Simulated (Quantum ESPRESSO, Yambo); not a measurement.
# Mg2Ge (Fm-3m): Bethe-Salpeter spectra with Yambo, part 4 of 4

How far does the k mesh set the exciton binding of Mg2Ge (Fm-3m)?

Quantum ESPRESSO 7.5 and Yambo 5.3.0; PBE and many-body steps on it, plane waves. Known limits of the many-body steps: not at the basis limit; mesh may overstate the screening; no spin-orbit coupling; coarse k mesh; bindings not settled in the k mesh.

So far. Step 16 (Triplet (no exchange term)): The lowest triplet lies at 1.553 eV; without spin-orbit coupling triplets are dark, so no spectrum is read. Step 17 (Empty states on the mesh, 10×10×10 mesh, 36 bands): On this mesh the gap is 0.135 eV.

The database entry behind the starting cell differs from later determinations by our own check (0.1 to 0.3 % short, probably kX units), so it need not match the best structure at ambient conditions.

## 19. k mesh (10×10×10)

This step: Bethe-Salpeter equation on PBE with a scissors shift, plane waves, norm-conserving pseudopotentials.

File bse12.in:

```
optics
bss
bse
em1s
dipoles
rim_cut
RandQpts= 1000000
RandGvec= 1 RL
Chimod= "HARTREE"
BSKmod= "SEX"
BSEmod= "resonant"
BSSmod= "d"
BSENGexx= 20 Ry
BSENGBlk= 4 Ry
% BSEQptR
 1 | 1 |
%
% BSEBands
 20 | 23 |
%
% BEnRange
 0 | 4 | eV
%
% BDmRange
 0.1 | 0.1 | eV
%
BEnSteps= 81
% BLongDir
 1 | 0 | 0 |
%
% BndsRnXs
 18 | 36 |
%
NGsBlkXs= 4 Ry
% LongDrXs
 1 | 1 | 1 |
%
% KfnQP_E
 0.57 | 1.0 | 1.0 |
%
WRbsWF
FFTGvecs= 52 Ry
```

Launch:

```console
$ OMP_NUM_THREADS=1 mpirun -n 4 yambo -F bse12.in -J bse12 -C bse12 > bse12.log
```

Output:

```text
 Yambo, version 5.3.0

 [02] CORE Variables Setup
 =========================

  [... cell, symmetries and grids as in the set-up ...]

  [02.05] Energies & Occupations
  ==============================

  [X] === General ===
  [X] Electronic Temperature                        :  0.000000  0.000000 [eV K]
  [X] Bosonic    Temperature                        :  0.000000  0.000000 [eV K]
  [X] Finite Temperature mode                       : no
  [X] El. density                                   :  0.64752E+24 [cm-3]
[...]
[08.01.04] Independent Particles properties @q1
   ===============================================

   ==========================================================

   [BSE] Exchange components :   701
   [BSE] Correlation components :    65   385

    [08.01.05.01] Screened interaction header I/O
    =============================================

    [08.01.05.02] Main kernel loop
    ==============================

    [08.01.05.03] Wave-Function Phases
    ==================================

    [BSE] WF phases found       :  80.47429 [o/o]

   [08.01.06] BSE solver(s) @q1
   ============================

   [08.01.07] Diago Solver @q1
   ===========================

 [11] Game Over & Game summary
```

This step gave:

- transitions in the window: 4000
- direct gap of the transition levels: 1.615 eV
- lowest state: 1.562 eV
- first strong exciton (over a fiftieth of the strongest listed): 1.562 eV
- binding of the lowest state below the direct gap: 0.05350 eV
- Coulomb term of one mesh cell: 0.06259 eV

The binding is 0.85 times the screened Coulomb term of one mesh cell (0.06 eV), so it is not shown settled.

The lowest state lies at 1.562 eV, 0.053 eV under the direct gap.

The window of bands is narrower than in the first exciton run, so this row is not like for like with it.

The program warns that the window of bands cuts a degenerate level, which breaks the symmetry of states and spectrum.

## 20. Triplet (no exchange term)

bse13.in, as its differences from bse12.in of step 19:

```diff
@@ -12,3 +12,3 @@
 BSSmod= "d"
-BSENGexx= 20 Ry
+BSENGexx= 1 RL
 BSENGBlk= 4 Ry
```

Launch:

```console
$ OMP_NUM_THREADS=1 mpirun -n 4 yambo -F bse13.in -J bse13,bse12_W -C bse13 > bse13.log
```

Output:

```text
 Yambo, version 5.3.0

 [02] CORE Variables Setup
 =========================

  [... cell, symmetries and grids as in the set-up ...]

  [02.05] Energies & Occupations
  ==============================

  [X] === General ===
  [X] Electronic Temperature                        :  0.000000  0.000000 [eV K]
  [X] Bosonic    Temperature                        :  0.000000  0.000000 [eV K]
  [X] Finite Temperature mode                       : no
  [X] El. density                                   :  0.64752E+24 [cm-3]
[...]
[06] Dipoles
 ============

  [06.01] Setup: observables and procedures
  =========================================

  [WARNING] [r,Vnl^pseudo] included in position and velocity dipoles.

  [WARNING] In case H contains other non local terms, these are neglected

 [07] Static Dielectric Matrix
 =============================

    [08.01.05.02] Main kernel loop
    ==============================

    [08.01.05.03] Wave-Function Phases
    ==================================

    [BSE] WF phases found       :  80.47429 [o/o]

   [08.01.06] BSE solver(s) @q1
   ============================

   [08.01.07] Diago Solver @q1
   ===========================

 [11] Game Over & Game summary
```

The lowest triplet lies at 1.561 eV; without spin-orbit coupling triplets are dark, so no spectrum is read.

The program warns that the window of bands cuts a degenerate level, which breaks the symmetry of states and spectrum.

## 21. Spectrum in a wider window

File bse14.in:

```
optics
bss
bse
em1s
dipoles
rim_cut
RandQpts= 1000000
RandGvec= 1 RL
Chimod= "HARTREE"
BSKmod= "SEX"
BSEmod= "resonant"
BSSmod= "h"
BSENGexx= 20 Ry
BSENGBlk= 4 Ry
% BSEQptR
 1 | 1 |
%
% BSEBands
 19 | 27 |
%
% BEnRange
 0 | 7 | eV
%
% BDmRange
 0.1 | 0.1 | eV
%
BEnSteps= 141
% BLongDir
 1 | 0 | 0 |
%
% BndsRnXs
 18 | 36 |
%
NGsBlkXs= 4 Ry
% LongDrXs
 1 | 1 | 1 |
%
% KfnQP_E
 0.57 | 1.0 | 1.0 |
%
BSHayTrs= -0.02
FFTGvecs= 52 Ry
```

Launch:

```console
$ OMP_NUM_THREADS=1 mpirun -n 4 yambo -F bse14.in -J bse14,bse12_W -C bse14 > bse14.log
```

Output:

```text
 Yambo, version 5.3.0

 [02] CORE Variables Setup
 =========================

  [... cell, symmetries and grids as in the set-up ...]

  [02.05] Energies & Occupations
  ==============================

  [X] === General ===
  [X] Electronic Temperature                        :  0.000000  0.000000 [eV K]
  [X] Bosonic    Temperature                        :  0.000000  0.000000 [eV K]
  [X] Finite Temperature mode                       : no
  [X] El. density                                   :  0.64752E+24 [cm-3]
[...]
============================

   [08.01.07] Haydock Solver in the optics basis @q1 using the hermitian scheme
   ============================================================================

   Accuracy (requested)      : -0.020000 [o/o]

   [WARNING] [EPS_extend] Possible inaccuracy in the EPS prolungation

   [WARNING] [EPS_extend] Possible inaccuracy in the EPS prolungation

   [WARNING] [EPS_extend] Possible inaccuracy in the EPS prolungation

[...]
[WARNING] [EPS_extend] Possible inaccuracy in the EPS prolungation

   [WARNING] [EPS_extend] Possible inaccuracy in the EPS prolungation
   Iterations                :  101

 [11] Game Over & Game summary
```

This step gave:

| Item | Value |
| --- | --- |
| transitions in the window | 18000 |
| direct gap of the transition levels | 1.615 eV |

## 22. The runs together

```
                       run      mesh  transitions  broadening (eV)  direct gap (eV)  lowest state (eV)  binding (eV)  mesh cell's term (eV)  tallest peak (eV)  height
                  excitons     4×4×4          768              0.1            1.615              1.561         0.054                  0.070               2.20     155
triplet (no exchange term)     4×4×4          768              0.1            1.615              1.539         0.077                  0.070                  -       -
            k mesh (6×6×6)     6×6×6         2592              0.1            1.615              1.552         0.063                  0.076               2.25    79.0
triplet (no exchange term)     6×6×6         2592              0.1            1.615              1.546         0.069                  0.076                  -       -
            k mesh (8×8×8)     8×8×8         3072              0.1            1.615              1.555         0.060                  0.071               2.85    65.6
triplet (no exchange term)     8×8×8         3072              0.1            1.615              1.553         0.063                  0.071                  -       -
         k mesh (10×10×10)  10×10×10         4000              0.1            1.615              1.562         0.053                  0.063               2.80    56.4
triplet (no exchange term)  10×10×10         4000              0.1            1.615              1.561         0.055                  0.063                  -       -
spectrum in a wider window  10×10×10        18000              0.1            1.615                  -             -                      -               2.80    57.2
```

## 23. Outcome

```json
{
  "excitons": "lowest state 1.561 eV (not settled in the k mesh)",
  "triplet (no exchange term)": "lowest state 1.561 eV (not settled in the k mesh)",
  "k mesh (6×6×6)": "lowest state 1.552 eV (not settled in the k mesh)",
  "k mesh (8×8×8)": "lowest state 1.555 eV (not settled in the k mesh)",
  "k mesh (10×10×10)": "lowest state 1.562 eV (not settled in the k mesh)",
  "spectrum in a wider window": "tallest peak 2.8 eV"
}
```

On the 4×4×4 mesh the lowest exciton lies at 1.561 eV, 0.054 eV below the direct gap; one cell of the mesh carries a screened Coulomb term of 0.07 eV, so this binding is not shown settled. Triplet (no exchange term), against «excitons (4×4×4)»: the lowest state moves by −0.023 eV (keys changed: BSENGexx). Triplets are dark. k mesh (6×6×6), against «excitons (4×4×4)»: the lowest state moves by −0.009 eV. Triplet (no exchange term), against «k mesh (6×6×6)»: the lowest state moves by −0.006 eV (keys changed: BSENGexx). Triplets are dark. k mesh (8×8×8), against «k mesh (6×6×6)»: the lowest state stays within 0.01 eV (keys changed: BSEBands, the mesh and the band window). Triplet (no exchange term), against «k mesh (8×8×8)»: the lowest state stays within 0.01 eV (keys changed: BSENGexx). Triplets are dark. k mesh (10×10×10), against «k mesh (8×8×8)»: the lowest state moves by +0.007 eV (keys changed: BSEBands, the mesh and the band window). Triplet (no exchange term), against «k mesh (10×10×10)»: the lowest state stays within 0.01 eV (keys changed: BSENGexx). Triplets are dark. Spectrum in a wider window, against «k mesh (10×10×10)»: the tallest peak stays (keys changed: BSEBands, BSSmod, BSHayTrs, BEnSteps, BEnRange and the band window). A rigid shift treats all transitions alike. In the G0W0 table the openings from the upper filled bands to the empty bands at the same k run from +0.40 to +0.57 eV (median +0.52), where the shift is +0.57 eV, so peaks stand off by such differences. Lines within a few meV of each other can be one level split by numerical noise, or distinct levels. Screening is static and electronic alone, and only transitions inside the band window count. The RPA ε∞ on this mesh reaches over 25; with a narrow direct gap a coarse mesh can overstate it, and the correction is then too small. The many-body steps are scalar-relativistic: spin-orbit coupling is not in them.

[Paths, hosts, dates, memory and timing lines, banners, echoed tables and standing remarks are left out of the program output.]

[Logs are printed without paths, hosts, clocks, repeated set-up lines and the standing remarks that a program may print on its own settings, such as how far it seeks lower states.]

[Runs of the session that timed out or met a known fault of the program may be left out.]

[Hosts, paths, dates, database ids (printed as entryN), source tags and the programs' standing remarks are cut or masked in the printed files.]
